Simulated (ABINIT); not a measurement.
Related calculations, starting from GaN (F-43m).

```xyz
2
Lattice="0.0000 2.2535 2.2535 2.2535 0.0000 2.2535 2.2535 2.2535 0.0000" Properties=species:S:1:pos:R:3 pbc="T T T"
Ga    0.0000    0.0000    0.0000
N     3.3803    3.3803    3.3803
```

The cell and positions are those that the Materials Project relaxed with its own functionals (PBE, PBE+U or r2SCAN), kept fixed. This is not the form that GaN usually takes at ambient conditions.

One G0W0 run on PBE (6×6×6 mesh, 91 bands, screening to 179.6 eV, Godby-Needs plasmon pole) corrected all points of the mesh. The rows give the lowest empty level at some of them and its correction, each set counted from its own valence top. Program: ABINIT 10.8.3.

```csv
k point,PBE level (eV),correction (eV)
Γ,1.748,0.833
"(0.500, 0.333, 0.000)",4.536,0.828
"(-0.167, 0.167, 0.000)",4.797,1.175
"(-0.333, 0.500, 0.167)",5.32,0.949
"(0.500, 0.333, 0.167)",5.966,1.088
```

Q: Fit the values against the PBE level by a straight line and predict the withheld point, (0.167, 0.167, 0.000) (PBE level = 3.865). How good is the prediction?

Least squares: the means are x = 4.473 and y = 0.975 eV; Σ(x − x̄)(y − ȳ) = 0.5892 and Σ(x − x̄)² = 10.48, so the slope is 0.05622.

correction: 0.723 +0.0562 x eV, with an r.m.s. residual of 0.111 eV. It predicts 0.940 eV; the run gave 1.071 eV, a miss of +0.131 eV, 38 % of the range of the series. The form is too simple for this series.

A rigid shift has slope zero. Here the lowest empty band is stretched by 5.6 %, and over these points the correction spans 0.35 eV. The scatter about the line shows that the correction follows the character of each state, not its energy alone.

Limits: not at the basis limit; no spin-orbit coupling.

Wall times in the study that this comes from, which may hold more runs than are used here (ABINIT, PBE, GaN, 2 atoms, cutoff 45 Ha), all on 4 MPI ranks of Arm Neoverse V1, shared host:

| run | k-mesh | bands | screening cutoff | frequencies | wall time |
| --- | --- | --- | --- | --- | --- |
| SCF | 8×8×8 | – | – | – | 15 s |
| states at fixed density | 6×6×6 | 99 | – | – | 43 s |
| screening | 6×6×6 | 91 | 6.6 Ha | plasmon pole | 87 s |
| G0W0 self-energy | 6×6×6 | 91 | 6.6 Ha | plasmon pole | 4.4 min |

Each time is that of one step. Some steps read the files of earlier runs, which need not all be listed here.

[Paths, hosts, dates, memory and timing lines, banners, echoed tables and standing remarks are left out of the program output.]

[Logs are printed without paths, hosts, clocks, repeated set-up lines and the standing remarks that a program may print on its own settings, such as how far it seeks lower states.]

[Runs of the session that timed out or met a known fault of the program may be left out.]

[Hosts, paths, dates, database ids (printed as entryN), source tags and the programs' standing remarks are cut or masked in the printed files.]

[G0W0 gaps are taken among the corrected bands and points alone; a level outside them can change the order at an edge.]

[Where the unnamed code stands beside ABINIT at settings called matched, ABINIT's density can come from a denser mesh and the files from another edition; pairs whose starting gaps differed by over 0.03 eV were left out, so agreement reads better than it is.]
